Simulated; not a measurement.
# Angle-resolved view of bilayer NbS2Br2, part 2 of 3

Aim: the bands that angle-resolved photoemission would see on bilayer NbS2Br2, and the vacuum level.

DFT, LDA, plane-wave PAW, default files, scalar-relativistic (the session's first sound run).

So far: Set-up; Layer-resolved bands, DOS and potential.

## Step 2: Layer-resolved bands, DOS and potential (continued)

Simulated valence spectra by photon energy, shown to 13 eV, since a deeper line would dwarf them at some energies; the 100 % can be that line's tail at the edge; this run's widths, added to any smearing of the DOS itself: Gaussian 0.3 eV, Lorentzian 0.2 eV. The intensity by binding energy, zero at the valence-band maximum; values in % of the maximum within 13 eV:

| binding energy (eV) | 21.2 eV | 40.8 eV | 1486.7 eV | 5414.7 eV | 5950 eV |
| --- | --- | --- | --- | --- | --- |
| -1.0 | 1.27 | 1.39 | 1.23 | 1.12 | 1.11 |
| -0.5 | 2.79 | 3.07 | 2.56 | 2.12 | 2.10 |
| 0.0 | 19.4 | 21.8 | 16.4 | 11.7 | 11.4 |
| 0.5 | 16.3 | 18.0 | 14.4 | 11.3 | 11.2 |
| 1.0 | 38.0 | 40.4 | 38.1 | 35.3 | 35.1 |
| 1.5 | 67.5 | 69.6 | 67.1 | 65.3 | 65.2 |
| 2.0 | 98.6 | 98.9 | 98.5 | 98.3 | 98.3 |
| 2.5 | 72.5 | 74.4 | 72.8 | 71.6 | 71.6 |
| 3.0 | 64.3 | 69.6 | 64.8 | 61.8 | 61.8 |
| 3.5 | 75.2 | 78.8 | 76.2 | 74.8 | 74.9 |
| 4.0 | 68.9 | 71.1 | 70.9 | 70.2 | 70.2 |
| 4.5 | 61.2 | 72.6 | 61.2 | 54.8 | 54.7 |
| 5.0 | 40.0 | 50.7 | 43.4 | 39.0 | 39.0 |
| 5.5 | 34.3 | 51.2 | 39.7 | 35.7 | 35.9 |
| 6.0 | 24.9 | 32.2 | 28.3 | 26.4 | 26.6 |
| 6.5 | 8.79 | 10.6 | 10.6 | 10.0 | 10.1 |
| 7.0 | 1.84 | 2.34 | 2.22 | 2.19 | 2.21 |
| 7.5 | 1.01 | 1.34 | 1.30 | 1.35 | 1.37 |
| 8.0 | 0.695 | 0.993 | 1.01 | 1.11 | 1.13 |
| 8.5 | 0.521 | 0.843 | 0.899 | 1.05 | 1.07 |
| 9.0 | 0.410 | 0.818 | 0.922 | 1.13 | 1.16 |
| 9.5 | 0.334 | 0.956 | 1.13 | 1.44 | 1.48 |
| 10.0 | - | 1.54 | 1.86 | 2.40 | 2.48 |
| 10.5 | - | 6.06 | 7.65 | 9.78 | 10.1 |
| 11.0 | - | 50.1 | 54.9 | 67.5 | 69.1 |
| 11.5 | - | 17.2 | 24.9 | 32.5 | 33.4 |
| 12.0 | - | 2.29 | 3.34 | 4.69 | 4.86 |
| 12.5 | - | 1.12 | 1.90 | 3.09 | 3.24 |

Maxima picked by a test of local sharpness, so broad peaks and shoulders can be missing; peaks within 0.45 eV of a curve's cut are left out. Valence peaks, by row:

| photon energy (eV) | binding energy (eV) | height (% of the maximum within 13 eV) | main shell | its share (%) |
| --- | --- | --- | --- | --- |
| 21.2 | 3.574 | 76.13 | Br 4p | 74.79 |
| 21.2 | 2.074 | 100 | Br 4p | 80.51 |
| 21.2 | 0.2241 | 26.64 | Nb 4d | 64.98 |
| 40.8 | 15.77 | 45.09 | S 3s | 80.16 |
| 40.8 | 14.72 | 33.38 | Br 4s | 73.31 |
| 40.8 | 11.07 | 55.66 | S 3s | 83.87 |
| 40.8 | 5.424 | 52.02 | S 3p | 52.73 |
| 40.8 | 4.424 | 74.11 | Br 4p | 45.11 |
| 40.8 | 3.524 | 79.54 | Br 4p | 63.55 |
| 40.8 | 2.824 | 72.98 | Br 4p | 56.65 |
| 40.8 | 2.074 | 100 | Br 4p | 71.36 |
| 40.8 | 0.2241 | 30.01 | Nb 4d | 68.11 |
| 1487 | 15.77 | 58.46 | S 3s | 78.2 |
| 1487 | 14.72 | 143.6 | Br 4s | 94.55 |
| 1487 | 11.07 | 59.85 | S 3s | 90.35 |
| 1487 | 3.574 | 77.26 | Br 4p | 75.81 |
| 1487 | 2.074 | 100 | Br 4p | 82.84 |
| 1487 | 0.2241 | 22.37 | Nb 4d | 55.05 |
| 5415 | 15.77 | 81.36 | S 3s | 73.36 |
| 5415 | 14.72 | 312 | Br 4s | 97.53 |
| 5415 | 11.07 | 73.21 | S 3s | 94.5 |
| 5415 | 3.574 | 76.08 | Br 4p | 83.94 |
| 5415 | 2.074 | 100 | Br 4p | 90.33 |
| 5415 | 0.2241 | 15.84 | Br 4p | 56.31 |
| 5950 | 15.77 | 84.37 | S 3s | 72.68 |
| 5950 | 14.72 | 334.2 | Br 4s | 97.67 |
| 5950 | 11.07 | 75.01 | S 3s | 94.67 |
| 5950 | 3.574 | 76.12 | Br 4p | 84.14 |
| 5950 | 2.074 | 100 | Br 4p | 90.59 |
| 5950 | 0.2241 | 15.5 | Br 4p | 57.77 |

The planar mean, electrostatic potential oscillates, so the rows of the table below give means over windows of 1 Å about each position, cut where the curve ends. Its maxima inside the range that stand out by 2 % of the span (Å: eV): 9.2: -5.29, 10.8: -5.53, 12.9: 3.81, 15.1: -5.53, 16.6: -5.29. Its minima: 8.6: -7.86, 10.0: -7.80, 11.3: -8.02, 14.5: -8.02, 15.8: -7.80, 17.2: -7.86.

From the valence-band maximum. Table of planar mean, electrostatic potential by z; means over each step:

| z (Å) | planar mean, electrostatic potential (eV) |
| --- | --- |
| 0 | 5.61 |
| 1 | 5.61 |
| 2 | 5.61 |
| 3 | 5.61 |
| 4 | 5.61 |
| 5 | 5.60 |
| 6 | 5.56 |
| 7 | 4.48 |
| 8 | -3.14 |
| 9 | -6.46 |
| 10 | -7.25 |
| 11 | -6.74 |
| 12 | -2.74 |
| 13 | 2.93 |
| 14 | -4.50 |
| 15 | -6.50 |
| 16 | -7.11 |
| 17 | -6.74 |
| 18 | -1.26 |
| 19 | 4.98 |
| 20 | 5.58 |
| 21 | 5.60 |
| 22 | 5.61 |
| 23 | 5.61 |
| 24 | 5.61 |
| 25 | 5.61 |

The intensity has structure finer than the step of the table below, so its rows give means over 1 eV, whole bins alone (the curve runs from -18.0 to 1.45 eV). Peaks (eV: height): S K-beta -4.7: 100.0; S K-beta, E along x -4.8: 115, -1.2: 81.0; S K-beta, E along y -15.7: 16.8, -5.3: 95.6; S K-beta, E along z -5.4: 97.4; S L2,3 -15.8: 86.2, -11.1: 98.9.

Shapes are the site's partial DOS without matrix elements, which overweights lines from ligand s bands. Table of intensity by emission energy less the core level's binding energy, zero at the valence-band maximum; means over each step; 7 of 11 lines; values in % of the unpolarised maximum:

| emission energy less the core level's binding energy (eV) | S K-beta | S K-beta, E along x | S K-beta, E along y | S K-beta, E along z | S L2,3 | Br K-beta valence | Br K-beta valence, E along x |
| --- | --- | --- | --- | --- | --- | --- | --- |
| -17 | 1.76 | 1.10 | 2.51 | 1.67 | 1.47 | 1.53 | 1.51 |
| -16 | 8.73 | 4.94 | 13.1 | 8.19 | 55.5 | 1.91 | 1.85 |
| -15 | 5.60 | 3.95 | 7.83 | 5.03 | 15.6 | 2.30 | 2.18 |
| -14 | 1.71 | 1.37 | 2.15 | 1.60 | 0.622 | 2.56 | 2.48 |
| -13 | 1.24 | 0.992 | 1.53 | 1.21 | 0.329 | 2.95 | 2.95 |
| -12 | 3.39 | 2.16 | 4.73 | 3.28 | 9.76 | 3.66 | 3.74 |
| -11 | 7.66 | 4.47 | 11.0 | 7.46 | 66.8 | 4.66 | 4.77 |
| -10 | 2.73 | 2.15 | 3.33 | 2.70 | 2.28 | 6.00 | 6.12 |
| -9 | 2.64 | 2.52 | 2.76 | 2.63 | 0.200 | 8.33 | 8.51 |
| -8 | 4.71 | 4.56 | 4.87 | 4.69 | 0.111 | 12.7 | 13.1 |
| -7 | 17.2 | 15.7 | 19.0 | 16.8 | 0.528 | 21.6 | 22.5 |
| -6 | 70.7 | 66.7 | 73.8 | 71.6 | 5.66 | 37.8 | 38.0 |
| -5 | 98.5 | 108 | 93.9 | 93.8 | 7.15 | 60.8 | 58.7 |
| -4 | 75.4 | 75.3 | 66.7 | 84.0 | 4.04 | 84.8 | 85.0 |
| -3 | 63.1 | 63.8 | 56.7 | 68.9 | 3.80 | 97.7 | 100 |
| -2 | 60.0 | 71.1 | 49.3 | 59.7 | 1.89 | 94.6 | 93.7 |
| -1 | 45.6 | 65.3 | 35.2 | 36.3 | 0.575 | 67.0 | 65.9 |
| 0 | 13.4 | 15.4 | 10.4 | 14.5 | 0.161 | 37.1 | 37.0 |

Window up to 5.3 eV. Shell moments, by row:

| element | shell | occupied states an atom | centre of occupied part (eV) | rms width of occupied part (eV) | centre up to the window's top (eV) | rms width up to the window's top (eV) |
| --- | --- | --- | --- | --- | --- | --- |
| S | 3s | 1.76 | -12.15 | 3.762 | -10.87 | 5.618 |
| S | 3p | 4.066 | -4.423 | 2.919 | -2.322 | 4.14 |
| Br | 4s | 1.866 | -14.4 | 2.102 | -13.74 | 3.866 |
| Br | 4p | 5.253 | -3.034 | 1.535 | -2.464 | 2.269 |
| Nb | 5s | 0.5784 | -10.62 | 5.352 | -7.956 | 7.52 |
| Nb | 5p* | 0.4107 | -4.755 | 4.002 | 0.7879 | 4.576 |
| Nb | 4d | 4.105 | -4.031 | 3.86 | -0.1997 | 4.214 |

Shapes are the site's partial DOS without matrix elements, which overweights lines from ligand s bands. Emission peaks, by row:

| line | energy (eV) | height (%) |
| --- | --- | --- |
| S K-beta | -15.77 | 11.24 |
| S K-beta | -11.17 | 9.371 |
| S K-beta | -4.774 | 100 |
| S K-beta | -3.024 | 64.27 |
| S K-beta | -1.874 | 60.29 |
| S K-beta, E along x | -15.77 | 6.322 |
| S K-beta, E along x | -4.824 | 115.1 |
| S K-beta, E along x | -1.274 | 81.14 |
| S K-beta, E along y | -15.77 | 16.88 |
| S K-beta, E along y | -11.17 | 13.67 |
| S K-beta, E along y | -5.374 | 95.63 |
| S K-beta, E along y | -3.024 | 58.82 |
| S K-beta, E along z | -15.77 | 10.53 |
| S K-beta, E along z | -11.12 | 9.121 |
| S K-beta, E along z | -5.424 | 97.49 |
| S K-beta, E along z | -4.474 | 95.7 |
| S K-beta, E along z | -1.974 | 61.62 |
| S L2,3 | -15.82 | 87.31 |
| S L2,3 | -11.12 | 100 |
| S L2,3 | -5.374 | 10.76 |
| Br K-beta valence | -2.524 | 100 |
| Br K-beta valence, E along x | -2.774 | 101.4 |
| Br K-beta valence, E along y | -3.024 | 97.08 |
| Br K-beta valence, E along z | -2.224 | 105.2 |
| Br L3-N1 | -14.77 | 100 |
| Nb L-beta2 | -14.87 | 17.59 |
| Nb L-beta2 | -11.12 | 16.53 |
| Nb L-beta2 | -3.174 | 100 |

Broadened DOS, unweighted empty DOS against E, zero at the valence-band maximum; read off at these points:

E (eV), broadened DOS, unweighted empty DOS (states/eV/cell) and a bar:
```
    -0.95        0.0 
    -0.75        0.0 
    -0.65        0.0 
    -0.45        0.0 
    -0.35        0.0 
    -0.15        0.0 
    -0.05        0.0 
     0.15        0.0 
     0.25        0.0 
     0.45        0.0 
     0.55        0.0 
     0.75        0.1 
     0.85        0.2 
     1.05        1.2 ##
     1.15        2.3 ###
     1.35        5.8 ########
     1.45        7.9 ###########
     1.65       12.0 #################
     1.75       13.8 ####################
     1.95       15.8 #######################
     2.05       16.0 #######################
     2.25       16.0 #######################
     2.35       16.4 #######################
     2.55       18.4 ##########################
     2.65       19.6 ############################
     2.85       20.9 ##############################
     2.95       20.8 ##############################
     3.15       19.1 ###########################
     3.25       17.8 ##########################
     3.45       14.9 #####################
     3.55       13.3 ###################
     3.75        9.7 ##############
     3.85        7.8 ###########
     4.05        5.2 ########
     4.15        4.7 #######
     4.35        4.3 ######
     4.45        4.0 ######
     4.65        3.3 #####
```

Recipe: projected DOS times atomic cross section and asymmetry factor (unpolarised light, 54.7° from the beam), occupied states only, Fermi edge at 77 K, a Lorentzian width of 0.2 eV growing by 0 eV per eV of binding energy, and a resolution of 0.3 eV. Each atom is damped by exp[−depth/(λ cos θ)], θ = 75° from the normal, λ from the universal curve. Curves are cut 10 eV under the photon energy, above any shell that the free atom's threshold puts out of reach, or at the lower edge of the window: 10 eV at 21.2 eV, 18.1 eV at 40.8 eV, 18.1 eV at 1486.7 eV, 18.1 eV at 5414.7 eV and 18.1 eV at 5950 eV. A star in tables and legends marks shells that hold the states left over by the projection (1.0 % of the filled ones), a stand-in for orbitals that the files don't project on. Matrix elements of the solid and inelastic losses aren't modelled, nor non-dipole terms, which matter above 3 keV.

How the area divides among the shells (%):

| shell | 21.2 eV | 40.8 eV | 1486.7 eV | 5414.7 eV | 5950 eV |
| --- | --- | --- | --- | --- | --- |
| S 3s | 0.0 | 14.7 | 16.4 | 16.9 | 16.9 |
| S 3p | 16.4 | 22.1 | 9.8 | 3.2 | 2.9 |
| Br 4s | 0.0 | 4.4 | 21.8 | 38.8 | 40.4 |
| Br 4p | 65.5 | 41.2 | 42.5 | 36.9 | 35.9 |
| Nb 4d | 18.1 | 17.4 | 9.0 | 3.2 | 2.9 |

Regions along c: top from 15.4 to 21.8 Å, middle from 10.5 to 15.3 Å.

The largest force component on a free atom is 0.091 eV/Å, so the geometry isn't quite at rest for these settings.

## Step 3: With PBEsol

This step: DFT, PBEsol, plane-wave PAW, default files, scalar-relativistic.

The run is repeated with PBEsol on the same cell, to see how much the levels hang on the functional.

Contents of input.yaml:

```yaml
crystal:
  lattice:
    - [6.6243185221, 1.0e-10, 0.0]
    - [-3.271995555, 5.7598299429, 0.0]
    - [0.0, 0.0, 25.8150256442]
  atoms:
    - { symbol: S, position: [0.3159605247, 0.3159605247, 0.6902645777] }
    - { symbol: Br, position: [0.1849010368, 0.7785265834, 0.6702808677] }
    - { symbol: Br, position: [0.7785265834, 0.1849010368, 0.6702808677] }
    - { symbol: S, position: [0.5662955561, 0.5662955561, 0.6465234975] }
    - { symbol: Nb, position: [0.4217230051, 0.169664788, 0.6133027872] }
    - { symbol: Nb, position: [0.169664788, 0.4217230051, 0.6133027872] }
    - { symbol: S, position: [0.0254655869, 0.0254655869, 0.5790627163] }
    - { symbol: Br, position: [0.4072630925, 0.8161789937, 0.557296647] }
    - { symbol: Br, position: [0.8161789937, 0.4072630925, 0.557296647] }
    - { symbol: S, position: [0.2775752653, 0.2775752653, 0.5360739772] }
    - { symbol: S, position: [0.646327527, 0.646327527, 0.4639260228] }
    - { symbol: Br, position: [0.5166396998, 0.1077237986, 0.442703353] }
    - { symbol: Br, position: [0.1077237986, 0.5166396998, 0.442703353] }
    - { symbol: S, position: [0.8984372054, 0.8984372054, 0.4209372837] }
    - { symbol: Nb, position: [0.7542380043, 0.5021797872, 0.3866972128] }
    - { symbol: Nb, position: [0.5021797872, 0.7542380043, 0.3866972128] }
    - { symbol: S, position: [0.3576072362, 0.3576072362, 0.3534765025] }
    - { symbol: Br, position: [0.7390017555, 0.1453762089, 0.3297191323] }
    - { symbol: Br, position: [0.1453762089, 0.7390017555, 0.3297191323] }
    - { symbol: S, position: [0.6079422676, 0.6079422676, 0.3097354223] }
kpoints:
  mp_grid: { grid: [6, 6, 1] }
scf:
  occupations: { method: fermi_dirac, width: 0.02 }
  n_extra_bands: 26
hamiltonian:
  xc: pbesol
  pseudopotentials: { kind: paw }
output:
  forces: true
  write_potential: true
  volumetric_format: []
  eigenstates:
    kpoints:
      - [0.5, 0.0, 0.0]
      - [0.45, 0.0, 0.0]
      - [0.4, 0.0, 0.0]
      - [0.35, 0.0, 0.0]
      - [0.3, 0.0, 0.0]
      - [0.25, 0.0, 0.0]
      # [... 28 more points ...]
      - [0.0625, 0.0625, 0.0]
      - [0.03125, 0.03125, 0.0]
    e_range: [-8.0, 6.0]
    unfold:
      supercell_matrix: [[1, 0, 0], [0, 1, 0], [0, 0, 1]]
      layers:
        axis: 3
        edges: [0.154787, 0.403817, 0.405917, 0.594083, 0.596182, 0.845211]
```

Started as:

```bash
> dft run input.yaml --threads 8 --pin off --max-ram 20480MiB --backend cpu --events-out ev --progress --plain --runs-dir out
```

Numbers of over 12 decimals in the logs are rounded to 6 here.

Output:

```text
[...]
Crystal: 20 atoms, lattice volume = 984.971 Å³
Basis set: ecut = 420 eV, 19175 PW (Γ), exchange–correlation on 90×90×360 points (8 copies of the dense FFT grid, shifted against one another)
Bands: 104, of which v1, the nominal top of the filled ones, is band 78 counted from 1 (77 counted from 0)
Symmetry: 4 space group operations
[...]
k-points: 13 of 36
[...]
SCF iter   1: F=—  HF=-46970.496892 eV  |F-HF|=—  |Δ(HF+E_count)|=         —  Δρ=3.96e-3  dr2=1.52e-1  ethr=1.77e-3  ⟨swp⟩=7.6  Hψ=6711  notcnv=0  defer=44
[...]
SCF iter   9: F=-46970.486108 eV  HF=-46970.486108 eV  |F-HF|=2.84e-8  |Δ(HF+E_count)|=   2.90e-7  Δρ=1.32e-6  dr2=2.05e-8  ethr=6.41e-11  ⟨swp⟩=21.8  Hψ=13878  notcnv=0
SCF 1 converged in 9 iterations: F = -46970.486108 eV  dr2 = 2.05e-8
[...]
NSCF: frozen V_eff on 36 k-points
[...]
SCF converged after 9 iterations
Free energy (F): -46970.486108 eV
[...]
Internal energy: -46970.486108 eV  (E = F + TS)
E sigma→0 (E₀):  -46970.486108 eV
Fermi energy:    0.991169 eV
[...]
--- Forces (eV/Å), atoms counted from 1 ---
  atom   1  S     -0.02151336    -0.03696341     0.34383651
  atom   2  Br    -0.03247803    -0.01429003     0.25718028
  atom   3  Br     0.00361695    -0.03529795     0.25718028
  atom   4  S      0.07437092     0.12778120     0.11696878
  atom   5  Nb     0.01739879    -0.01480170     0.08845673
  atom   6  Nb    -0.02146395     0.00781711     0.08845673
  atom   7  S     -0.06768444    -0.11629275     0.00446844
  atom   8  Br     0.01805658     0.00919836    -0.04338731
  atom   9  Br    -0.00092086     0.02024357    -0.04338731
  atom  10  S      0.01437643     0.02470102    -0.11254185
  atom  11  S     -0.01437643    -0.02470102     0.11254185
  atom  12  Br    -0.01805658    -0.00919836     0.04338731
  atom  13  Br     0.00092086    -0.02024357     0.04338731
  atom  14  S      0.06768444     0.11629275    -0.00446844
  atom  15  Nb     0.02146395    -0.00781711    -0.08845673
  atom  16  Nb    -0.01739879     0.01480170    -0.08845673
  atom  17  S     -0.07437092    -0.12778120    -0.11696878
  atom  18  Br     0.03247803     0.01429003    -0.25718028
  atom  19  Br    -0.00361695     0.03529795    -0.25718028
  atom  20  S      0.02151336     0.03696341    -0.34383651
  max |Σ_I F_I| component: 5.55e-17 eV/Å
--- Band table (eV; the first three rows and the last of 13) ---
  k-point 0: bands = [... 74 lower, -0.9116, -0.8334, 0.0293, 0.1299, 1.9422, 2.1226, 2.2959, 2.3268, ... 22 higher]
  k-point 1: bands = [... 74 lower, -0.7283, -0.6853, 0.0445, 0.1596, 1.8898, 2.0412, 2.2289, 2.3448, ... 22 higher]
  k-point 2: bands = [... 74 lower, -0.6998, -0.6704, 0.0984, 0.2309, 1.8182, 2.0296, 2.2155, 2.2811, ... 22 higher]
  k-point 12: bands = [... 74 lower, -0.8124, -0.7035, 0.0861, 0.3499, 1.6030, 1.7195, 2.2145, 2.3484, ... 22 higher]
```

Elapsed: 60 s, on 8 threads of Arm Neoverse V1, shared host; peak memory 4.9 GiB; 7.9 min of CPU time.

This step gave:

* free energy: -46970.4861 eV
* Fermi energy: 0.9912 eV
* gap on the k-mesh: 1.253 eV
* ionisation potential, upper face: 5.412 eV
* upper vacuum level less the lowest empty level (Kohn–Sham affinity): 4.159 eV
* ionisation potential, lower face: 5.412 eV

A(k,E), total over k along the path and E. Zero: valence-band maximum.

Ten even steps from '0' (0.4 eV⁻¹) to '9' (12.1 eV⁻¹), each cell a mean:
```
111111111111112222222111111111
443333333334444444433332223333
666788888776555444566778899888
677788999999887777765556788999
766555555555667777666676544455
444444333334333222355554554433
000000000000011111100000000000
000000000000000000000000000000
111111111111111111111111110001
111111111111111111111122222221
444444443344333333333333344444
555566789888888999866555555678
788899999999998666788777789999
667765555554445666667777776555
766666555565555545567898776655
998655555556667777665567765555
566776655556667777777766777655
555556788888776666666554455678
444445555444566666665555555555
555544333344333333334555554333
112223333322222222221111223333
000000000000000000000000000000
```
Columns: k along the path (Å⁻¹) from 0 to 2.04 (not evenly spaced); rows upwards: E (eV) from -7.06 to 4.50.

Peaks of A(k,E) at the labelled points: for each region the eleven nearest the zero at most, each over 6 % of that point's highest, and the highest may be left out; weight and spread sum the levels within three half widths or 0.3 eV, so near peaks share levels. Peaks of the spectral function, the first 40 of 132 rows:

| point | weight on | E (eV) | A (1/eV) | weight near the peak | rms spread of levels (eV) |
| --- | --- | --- | --- | --- | --- |
| S | total | -2.52 | 10.3 | 4 | 0.102 |
| S | total | -2.2 | 10.5 | 6 | 0.163 |
| S | total | -1.92 | 11.23 | 6 | 0.146 |
| S | total | -1.58 | 8.891 | 4 | 0.18 |
| S | total | -1.18 | 8.918 | 4 | 0.097 |
| S | total | -0.18 | 4.901 | 2 | 0.065 |
| S | total | -0.12 | 4.877 | 2 | 0.065 |
| S | total | 1.66 | 7.668 | 5 | 0.138 |
| S | total | 1.92 | 11.16 | 5 | 0.161 |
| S | total | 2.36 | 9.841 | 5 | 0.134 |
| S | total | 2.82 | 10.94 | 6 | 0.179 |
| S | top | -2.52 | 2.939 | 1.15 | 0.103 |
| S | top | -2.36 | 2.623 | 1.786 | 0.169 |
| S | top | -2.2 | 3.246 | 1.862 | 0.164 |
| S | top | -1.92 | 3.245 | 1.746 | 0.143 |
| S | top | -1.58 | 2.599 | 1.063 | 0.169 |
| S | top | -1.16 | 2.513 | 1.086 | 0.094 |
| S | top | -0.18 | 1.672 | 0.689 | 0.065 |
| S | top | -0.12 | 1.658 | 0.689 | 0.065 |
| S | top | 1.68 | 2.205 | 1.578 | 0.129 |
| S | top | 1.92 | 3.878 | 1.778 | 0.162 |
| S | top | 2.36 | 3.549 | 1.773 | 0.129 |
| S | middle | -2.52 | 4.338 | 1.671 | 0.099 |
| S | middle | -2.2 | 3.931 | 2.232 | 0.161 |
| S | middle | -1.9 | 4.689 | 2.462 | 0.148 |
| S | middle | -1.58 | 3.608 | 1.838 | 0.193 |
| S | middle | -1.18 | 3.828 | 1.782 | 0.1 |
| S | middle | -0.18 | 1.478 | 0.589 | 0.065 |
| S | middle | -0.12 | 1.481 | 0.589 | 0.065 |
| S | middle | 1.64 | 3.178 | 1.739 | 0.144 |
| S | middle | 1.92 | 3.175 | 1.338 | 0.155 |
| S | middle | 2.38 | 2.578 | 1.371 | 0.14 |
| S | middle | 2.56 | 2.528 | 1.739 | 0.199 |
| Γ | total | -2.84 | 11.38 | 5 | 0.107 |
| Γ | total | -2.1 | 12.52 | 7 | 0.15 |
| Γ | total | -1.8 | 11.96 | 7 | 0.181 |
| Γ | total | -1.28 | 13.7 | 6 | 0.106 |
| Γ | total | -0.28 | 5.525 | 2 | 0.05 |
| Γ | total | 1.62 | 4.967 | 2 | 0.09 |
| Γ | total | 1.96 | 8.605 | 4 | 0.144 |

From the valence-band maximum. The planar mean, electrostatic potential by z:

| z (Å) | planar mean, electrostatic potential (eV) |
| --- | --- |
| 0.0 | 5.41 |
| 0.5 | 5.41 |
| 1.0 | 5.41 |
| 1.5 | 5.41 |
| 2.0 | 5.41 |
| 2.5 | 5.41 |
| 3.0 | 5.41 |
| 3.5 | 5.41 |
| 4.0 | 5.41 |
| 4.5 | 5.41 |
| 5.0 | 5.41 |
| 5.5 | 5.41 |
| 6.0 | 5.38 |
| 6.5 | 5.26 |
| 7.0 | 4.67 |
| 7.5 | 2.08 |
| 8.0 | -3.53 |
| 8.5 | -7.82 |
| 9.0 | -6.24 |
| 9.5 | -6.37 |
| 10.0 | -7.91 |
| 10.5 | -6.26 |
| 11.0 | -6.77 |
| 11.5 | -7.82 |
| 12.0 | -2.85 |
| 12.5 | 2.12 |
| 13.0 | 3.50 |
| 13.5 | 0.814 |
| 14.0 | -5.23 |
| 14.5 | -8.09 |
| 15.0 | -5.88 |
| 15.5 | -7.22 |
| 16.0 | -7.75 |
| 16.5 | -5.44 |
| 17.0 | -7.28 |
| 17.5 | -6.95 |
| 18.0 | -1.04 |
| 18.5 | 3.37 |
| 19.0 | 5.00 |
| 19.5 | 5.33 |
| 20.0 | 5.39 |
| 20.5 | 5.41 |
| 21.0 | 5.41 |
| 21.5 | 5.41 |
| 22.0 | 5.41 |
| 22.5 | 5.41 |
| 23.0 | 5.41 |
| 23.5 | 5.41 |
| 24.0 | 5.41 |
| 24.5 | 5.41 |
| 25.0 | 5.41 |
| 25.5 | 5.41 |

Levels are drawn here with a half width of 0.1 eV, so heights of A(k,E) don't compare between steps with other widths.

Side by side:

| quantity | this run | base run | difference |
| --- | --- | --- | --- |
| ionisation potential, upper face (eV) | 5.4123 | 5.6058 | -0.194 |
| upper vacuum level less the lowest empty level (Kohn–Sham affinity) (eV) | 4.1593 | 4.3842 | -0.225 |
| gap on the k-mesh (eV) | 1.2530 | 1.2217 | 0.0314 |

One result that differs is the upper vacuum level less the lowest empty level (Kohn–Sham affinity), 4.16 eV against 4.38 eV.

[end of part 2 of 3]

[Logs are printed without paths, hosts, clocks, repeated set-up lines and the standing remarks that a program may print on its own settings, such as how far it seeks lower states.]

[Hosts, paths, dates, database ids (printed as entryN), source tags and the programs' standing remarks are cut or masked in the printed files.]

[Maps of the electrostatic potential energy from the program leave out the sawtooth potential of an applied field or a dipole correction, so their vacuum need not be flat; work functions include it.]
